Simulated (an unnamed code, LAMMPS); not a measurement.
# Poly(vinylidene fluoride) with Li+ BF4- (capped chains of 10 units), from a frame at 300 K (142 atoms): geometry optimisation

How does poly(vinylidene fluoride) with Li+ BF4- (capped chains of 10 units), from a frame at 300 K (142 atoms) relax, and what do bonds, charges and levels look like afterwards?

Program: the unnamed code. Level of theory: Kohn-Sham DFT, LDA, PAW (set soft_2), plane waves. Results are calculated unless marked as measured.

### Step 1. Set-up

The cell holds 142 atoms: 44 C, 44 F, 52 H, 1 B and 1 Li. Its edges and angles: a = 11.217 Å, b = 11.217 Å, c = 11.217 Å, α = 90.0°, β = 90.0°, γ = 90.0°. 2 poly(vinylidene fluoride) chains of 10 units with methyl end groups, 1 Li+, 1 BF4- placed at random, at 1.69 g/cm³; overlaps pushed apart, then 20 ps at 800 K with stiff harmonic cages for PF6 and BF4 with UFF radii; Joung-Cheatham ions (J. Phys. Chem. B 112, 9020 (2008)); MMFF94 bonds, angles, torsions, charges and radii (Halgren, J. Comput. Chem. 17, 490 (1996)) in harmonic and 12-6 forms; charges of ions scaled by 0.8. Snapshot after 30 ps at 300 K and fixed volume.

Limits known from the start: The network of contacts between molecules at the start is that of the classical potential that made the cell. The functional has no dispersion term, which matters for the binding between molecules or layers, where LDA binds through overlap of densities alone. The density was typed from a rule of thumb and may lie off the real one at this temperature. The Brillouin zone is sampled at Γ only, in a cell whose shortest periodic width is 11 Å.

### Step 2. Single point at the start

The forces at the start show how far the geometry lies from a minimum of this functional.

Contents of input.yaml:

```yaml
crystal:
  lattice:
    - [11.21675, 0.0, 0.0]
    - [0.0, 11.21675, 0.0]
    - [0.0, 0.0, 11.21675]
  atoms:
    - { symbol: C, position: [0.581, 0.66841, 0.66195] }
    - { symbol: C, position: [0.52775, 0.79006, 0.62722] }
    - { symbol: C, position: [0.39849, 0.81572, 0.65257] }
    - { symbol: F, position: [0.32904, 0.72277, 0.61582] }
    [... 132 atom lines left out ...]
    - { symbol: B, position: [0.00061, 0.60221, 0.4979] }
    - { symbol: F, position: [0.02781, 0.52503, 0.40509] }
    - { symbol: F, position: [0.96335, 0.72146, 0.48714] }
    - { symbol: F, position: [0.08401, 0.602, 0.59138] }
    - { symbol: F, position: [0.90138, 0.54711, 0.55628] }
    - { symbol: Li, position: [0.94319, 0.52168, 0.72462] }
kpoints:
  mp_grid: { grid: [1, 1, 1] }
hamiltonian:
  xc: lda
scf:
  occupations: { method: gaussian, width: 0.05 }
output:
  forces: true
  stress: true
  populations: intrinsic
  dos:
    method: { smearing: { sigma: 0.15 } }
    de: 0.1
    projected: { site_lists: { B: [B], C: [C], F: [F], H: [H], Li: [Li] } }
  eigenvalues: true
```

The run is started by

```sh
$ dft run input.yaml --threads 4 --pin off --max-ram 8192MiB --backend cpu --events-out ev --progress --plain --runs-dir out
```

The job ended after 28 s (4 threads of Arm Neoverse V1, shared host; peak memory 1.8 GiB; 1.7 min of CPU time).

Read from the output:

```yaml
free_energy: -46770.5011 eV
free_energy_per_atom: -329.3697 eV/atom
scf_cycles: 10
pressure: 1.625 GPa
r_m_s_force_component: 0.9237 eV/Å
longest_force: 3.986 eV/Å
fermi_energy: 2.282 eV
spacing_of_highest_filled_and_lowest_empty_level: 6.032 eV
```

The r.m.s. force component of 0.92 eV/Å and the pressure of 1.6 GPa set the starting point.

Neighbours are counted within 1.34 Å (H-C), 1.85 Å (C-C), 1.62 Å (C-F), 1.72 Å (F-B), 2.27 Å (F-Li).

Length of the force by element and coordination:

| element | coordination | atoms | mean length of the force (eV/Å) | spread | least | most |
| --- | --- | --- | --- | --- | --- | --- |
| B | all | 1 | 2.54 | 0 | 2.54 | 2.54 |
| C | all | 44 | 1.99 | 0.898 | 0.714 | 3.99 |
| F | all | 44 | 1.19 | 0.581 | 0.391 | 3.20 |
| F | 1 | 40 | 1.21 | 0.599 | 0.391 | 3.20 |
| F | 2 | 4 | 0.977 | 0.273 | 0.634 | 1.39 |
| H | all | 52 | 0.977 | 0.615 | 0.294 | 3.25 |
| Li | all | 1 | 0.888 | 0 | 0.888 | 0.888 |

### Step 3. Relaxation

With the cell held, the atoms are moved downhill towards a nearby minimum.

input.yaml, the sections that differ from step 2:

```yaml
output:
  forces: true
relax:
  f_tol: 0.05
  max_steps: 200
# crystal, kpoints, hamiltonian, scf: as in step 2
```

Wall time 3 min (4 threads); peak memory 1.7 GiB; 12 min of CPU time.

The steps of the relaxation:

| step | energy less that of the first step (eV) | largest force component (eV/Å) |
| --- | --- | --- |
| 1 | 0.0000 | 3.7543 |
| 2 | -5.0663 | 1.4191 |
| 3 | -6.2296 | 1.0054 |
| 4 | -6.4944 | 0.5747 |
| 5 | -6.6626 | 0.4607 |
| 6 | -6.7446 | 0.3692 |
| 7 | -6.8012 | 0.4106 |
| 8 | -6.8480 | 0.3959 |
| 9 | -6.8912 | 0.3558 |
| 10 | -6.9175 | 0.3794 |
| 11 | -6.9441 | 0.3466 |
| 12 | -6.9670 | 0.3840 |
| 13 | -6.9796 | 0.2023 |
| 14 | -6.9871 | 0.0909 |
| 15 | -6.9909 | 0.0472 |
| 16 | -6.9927 | 0.0449 |

The atoms that moved most (Å):

| atom | dx | dy | dz | length |
| --- | --- | --- | --- | --- |
| F140 | -0.239 | -1.319 | 0.185 | 1.354 |
| F139 | 1.131 | -0.645 | 0.270 | 1.329 |
| H66 | 0.879 | 0.352 | -0.124 | 0.955 |
| H67 | 0.215 | -0.340 | 0.851 | 0.941 |
| H47 | 0.634 | -0.590 | 0.093 | 0.871 |
| F101 | 0.055 | -0.168 | 0.810 | 0.829 |
| H64 | -0.655 | 0.338 | -0.336 | 0.810 |
| F8 | 0.233 | -0.092 | -0.761 | 0.801 |

The relaxation changed the energy by -49.2 meV/atom, and atoms moved by 0.47 Å r.m.s., 1.4 Å at most.

### Step 4. Local order after relaxation

Bonds before and after, by the cutoffs listed below:

| pair | bonds before | bonds after | mean before (Å) | mean after (Å) | spread before (Å) | spread after (Å) |
| --- | --- | --- | --- | --- | --- | --- |
| H-C | 52 | 52 | 1.093 | 1.102 | 0.031 | 0.002 |
| C-C | 42 | 42 | 1.516 | 1.505 | 0.026 | 0.006 |
| C-F | 40 | 40 | 1.360 | 1.370 | 0.026 | 0.012 |
| F-B | 4 | 4 | 1.408 | 1.398 | 0.016 | 0.025 |
| F-Li | 5 | 5 | 2.028 | 1.948 | 0.201 | 0.059 |

Density 1.69 g/cm³, 9.938 Å³ an atom.

Pair distribution functions g(r), in bins of 0.2 Å:

| r (Å) | total | H-H | H-C | H-F | H-B | H-Li | C-C |
| --- | --- | --- | --- | --- | --- | --- | --- |
| 1.00 | 0.14 | 0.00 | 0.64 | 0.00 | 0.00 | 0.00 | 0.00 |
| 1.20 | 2.15 | 0.00 | 9.50 | 0.00 | 0.00 | 0.00 | 0.00 |
| 1.40 | 1.44 | 0.00 | 0.00 | 0.00 | 0.00 | 0.00 | 1.60 |
| 1.60 | 0.86 | 0.00 | 0.00 | 0.00 | 0.00 | 0.00 | 9.00 |
| 1.80 | 0.58 | 4.21 | 0.00 | 0.00 | 0.00 | 0.00 | 0.00 |
| 2.00 | 0.12 | 0.10 | 0.17 | 0.06 | 0.00 | 0.00 | 0.00 |
| 2.20 | 1.71 | 0.17 | 4.80 | 1.20 | 0.00 | 0.00 | 0.00 |
| 2.40 | 1.38 | 1.00 | 0.00 | 2.02 | 0.00 | 0.00 | 0.00 |
| 2.60 | 1.52 | 1.85 | 0.38 | 2.94 | 1.56 | 0.00 | 3.55 |
| 2.80 | 1.12 | 0.59 | 2.03 | 1.13 | 0.00 | 0.00 | 0.00 |
| 3.00 | 0.89 | 0.60 | 0.77 | 0.77 | 2.40 | 0.00 | 0.31 |
| 3.20 | 0.96 | 0.95 | 0.36 | 1.86 | 0.00 | 1.07 | 0.68 |
| 3.40 | 0.82 | 0.83 | 1.13 | 0.73 | 0.97 | 3.63 | 0.15 |
| 3.60 | 0.71 | 0.67 | 0.63 | 0.66 | 2.45 | 0.82 | 0.09 |
| 3.80 | 0.86 | 1.80 | 0.70 | 0.69 | 0.00 | 0.00 | 0.74 |
| 4.00 | 0.84 | 0.63 | 0.85 | 0.98 | 1.31 | 0.00 | 0.70 |
| 4.20 | 0.95 | 0.90 | 0.96 | 0.85 | 0.64 | 1.27 | 0.63 |
| 4.40 | 0.92 | 0.88 | 0.84 | 0.88 | 1.10 | 2.23 | 0.87 |
| 4.60 | 1.06 | 0.76 | 1.17 | 1.07 | 0.49 | 2.06 | 1.43 |
| 4.80 | 1.08 | 1.29 | 0.97 | 1.12 | 0.46 | 1.93 | 1.05 |
| 5.00 | 1.03 | 0.97 | 1.09 | 1.08 | 1.73 | 0.43 | 0.94 |
| 5.20 | 1.03 | 0.97 | 0.95 | 1.06 | 0.40 | 2.40 | 1.29 |
| 5.40 | 1.06 | 1.03 | 0.96 | 0.92 | 1.11 | 1.10 | 1.33 |

Bonds by pair of elements; cutoffs follow the first minimum of g(r), held within bounds set by covalent radii, and pairs that aren't listed don't count as bonded:

| pair A-B | cutoff (Å) | bonds | mean length (Å) | spread (Å) | shortest (Å) | B about A | A about B |
| --- | --- | --- | --- | --- | --- | --- | --- |
| H-C | 1.34 | 52 | 1.10 | 0.002 | 1.10 | 1 | 1.18 |
| C-C | 1.85 | 42 | 1.50 | 0.006 | 1.49 | 1.91 | 1.91 |
| C-F | 1.62 | 40 | 1.37 | 0.012 | 1.35 | 0.909 | 0.909 |
| F-B | 1.72 | 4 | 1.40 | 0.025 | 1.37 | 0.091 | 4 |
| F-Li | 2.46 | 5 | 1.95 | 0.059 | 1.89 | 0.114 | 5 |

How many atoms have how many bonded neighbours:

| element | mean | 1 | 2 | 4 | 5 |
| --- | --- | --- | --- | --- | --- |
| B | 4 | 0 | 0 | 1 | 0 |
| C | 4 | 0 | 0 | 44 | 0 |
| F | 1.11 | 39 | 5 | 0 | 0 |
| H | 1 | 52 | 0 | 0 | 0 |
| Li | 5 | 0 | 0 | 0 | 1 |

Bond angles, per cent of each kind in bins of 5°:

| angle (°) | C-C-H | C-C-F | C-C-C | H-C-H | F-C-F |
| --- | --- | --- | --- | --- | --- |
| 100–105 | 0.0 | 0.0 | 0.0 | 0.0 | 45.0 |
| 105–110 | 85.9 | 80.0 | 0.0 | 96.9 | 55.0 |
| 110–115 | 14.1 | 20.0 | 25.0 | 3.1 | 0.0 |
| 115–120 | 0.0 | 0.0 | 75.0 | 0.0 | 0.0 |

Bond angles (no mean is given where the spread exceeds 20°):

| angle | count | mean (°) | spread (°) |
| --- | --- | --- | --- |
| C-C-H | 92 | 108 | 1.5 |
| C-C-F | 80 | 109 | 1.5 |
| C-C-C | 40 | 116 | 1.7 |
| H-C-H | 32 | 108 | 1.1 |
| F-C-F | 20 | 105 | 0.6 |

Bond length by coordination (bonds to H left out):

| element | coordination | atoms | mean bond length (Å) |
| --- | --- | --- | --- |
| F | 1 | 39 | 1.37 |
| F | 2 | 5 | 1.68 |

For some of the pairs, g(r) has its first main peak near 1.8 Å (H-H), 1.1 Å (H-C), 2.5 Å (H-F), 3.5 Å (H-Li) and 1.5 Å (C-C). By these cutoffs all B atoms have 4, all C atoms have 4, 89 % of F atoms have 1 and all H atoms have 1 bonded neighbour. The C-C-H angle averages 108° with a spread of 1.5°.

### Step 5. Single point at the relaxed geometry

One more single point at the end of the walk gives the fuller output and checks the residual forces.

Contents of input.yaml:

```yaml
crystal:
  lattice:
    - [11.21675, 0.0, 0.0]
    - [0.0, 11.21675, 0.0]
    - [0.0, 0.0, 11.21675]
  atoms:
    - { symbol: C, position: [0.57813, 0.6462, 0.70129] }
    - { symbol: C, position: [0.56324, 0.76247, 0.63524] }
    - { symbol: C, position: [0.43906, 0.81134, 0.63666] }
    - { symbol: F, position: [0.36352, 0.73222, 0.58045] }
    [... 132 atom lines left out ...]
    - { symbol: B, position: [0.99747, 0.56461, 0.534] }
    - { symbol: F, position: [0.9646, 0.50662, 0.43051] }
    - { symbol: F, position: [0.06417, 0.66399, 0.51122] }
    - { symbol: F, position: [0.06268, 0.48437, 0.60791] }
    - { symbol: F, position: [0.89592, 0.59154, 0.60458] }
    - { symbol: Li, position: [0.9553, 0.51194, 0.7407] }
kpoints:
  mp_grid: { grid: [1, 1, 1] }
hamiltonian:
  xc: lda
scf:
  occupations: { method: gaussian, width: 0.05 }
output:
  forces: true
  stress: true
  populations: true
  dos:
    method: { smearing: { sigma: 0.15 } }
    de: 0.1
    projected: { site_lists: { B: [B], C: [C], F: [F], H: [H], Li: [Li] } }
  eigenvalues: true
  write_density: true
  write_potential: true
  volumetric_format: npy
  elf: true
```

The job ended after 28 s (4 threads; peak memory 1.8 GiB; 1.8 min of CPU time).

The program notes that the exchange-correlation potential is rough where the density is thin.

Read from the output:

* free energy: -46777.4938 eV
* free energy per atom: -329.4190 eV/atom
* SCF cycles: 10
* pressure: -0.2267 GPa
* r.m.s. force component: 0.00605 eV/Å
* longest force: 0.05772 eV/Å
* Fermi energy: 2.201 eV
* gap (highest filled to lowest empty level): 6.449 eV
* spilling of the projection: 0.008937

Löwdin charges by element and coordination (they lack the spilled electrons, 0.034 e an atom on average):

| element | coordination | atoms | mean charge (e) | spread | least | most |
| --- | --- | --- | --- | --- | --- | --- |
| B | all | 1 | 0.820 | 0 | 0.820 | 0.820 |
| C | all | 44 | 0.0755 | 0.496 | -0.514 | 0.623 |
| F | all | 44 | -0.265 | 0.0342 | -0.388 | -0.224 |
| F | 1 | 39 | -0.258 | 0.0224 | -0.350 | -0.224 |
| F | 2 | 5 | -0.325 | 0.049 | -0.388 | -0.277 |
| H | all | 52 | 0.223 | 0.0151 | 0.178 | 0.245 |
| Li | all | 1 | 0.771 | 0 | 0.771 | 0.771 |

States in the cell by windows of 1 eV, zero at the Fermi level; the larger projections on atomic orbitals stand beside the total:

| from (eV) | to (eV) | total | F p | C p | H s |
| --- | --- | --- | --- | --- | --- |
| -10 | -9 | 44.9 | 23.9 | 16.3 | 1.2 |
| -9 | -8 | 31.9 | 16.7 | 9.3 | 3.1 |
| -8 | -7 | 37.8 | 21.0 | 10.5 | 4.6 |
| -7 | -6 | 57.0 | 36.8 | 13.3 | 5.6 |
| -6 | -5 | 91.4 | 63.9 | 17.4 | 8.4 |
| -5 | -4 | 54.0 | 30.9 | 16.8 | 5.1 |
| -4 | -3 | 19.5 | 8.0 | 8.9 | 2.1 |
| -3 | 2 | 0.0 | 0.0 | 0.0 | 0.0 |
| 2 | 3 | 0.1 | 0.0 | 0.0 | 0.0 |
| 3 | 4 | 9.4 | 0.5 | 2.5 | 2.9 |
| 4 | 5 | 30.6 | 2.6 | 10.5 | 7.4 |

Between -26 and -10 eV lie 156 more states.

The stored curve holds about 492 of the 542 electrons; the rest, give or take the few that broadening carries across the Fermi level, lie in deeper levels below its range.

The levels nearest the highest filled one (over half full), pooled over k-points and spins:

| level less the highest filled one (eV) | occupation |
| --- | --- |
| -0.451 | 2 |
| -0.390 | 2 |
| -0.339 | 2 |
| -0.220 | 2 |
| -0.165 | 2 |
| 0 | 2 |
| 6.45 | 0 |
| 6.99 | 0 |
| 7.05 | 0 |
| 7.11 | 0 |
| 7.28 | 0 |
| 7.35 | 0 |

Mean Löwdin charges: B +0.82, C +0.08, F -0.27, H +0.22, Li +0.77 e (they miss 0.89 % of the electrons, so they add up to more than the cell's charge).

### Step 6. Outcome

```json
{"energy change in the relaxation": "-49.24 meV/atom", "r.m.s. displacement": "0.471 Å", "largest displacement": "1.354 Å", "free energy per atom": "-329.4190 eV/atom", "pressure": "-0.2267 GPa", "r.m.s. force component": "0.00605 eV/Å", "gap (highest filled to lowest empty level)": "6.449 eV", "wall time of the 3 DFT runs": "4 min"}
```

In words: Relaxation lowers the energy by 49.2 meV/atom and moves atoms by 0.47 Å r.m.s.; the r.m.s. force component goes from 0.92 to 0.0060 eV/Å, the pressure goes from 1.6 to -0.23 GPa, and the gap from 6.03 to 6.45 eV. By the final cutoffs no bond was broken or made. First to last step the energy falls by 6.993 eV; the largest move, 1.35 Å, is that of F140, with 1 other atom within 2 % of it. The F-Li bonds change most in mean length: from 2.028 Å (spread 0.201) to 1.948 Å (spread 0.059). Counting bonds as in the table, all B atoms have 4, all C atoms have 4, 89 % of F atoms have 1 and all H atoms have 1 bonded neighbour. Between filled and empty levels lie 6.45 eV (at Γ alone); a local or semilocal functional tends to put such gaps too low. In a disordered cell it changes from sample to sample, and tail or defect levels can set it.

**Limits.** The network of contacts between molecules at the start is that of the classical potential that made the cell; in DFT atoms moved by 0.47 Å r.m.s.

[Logs are printed without paths, hosts, clocks, repeated set-up lines and the standing remarks that a program may print on its own settings, such as how far it seeks lower states.]

[Hosts, paths, dates, database ids (printed as entryN), source tags and the programs' standing remarks are cut or masked in the printed files.]

[The MMFF94 radii named for the starting cell were scaled by 0.96; in molecules described by MMFF94, hydrogen bound to N, O or S took a small fixed 12-6 site in their place.]
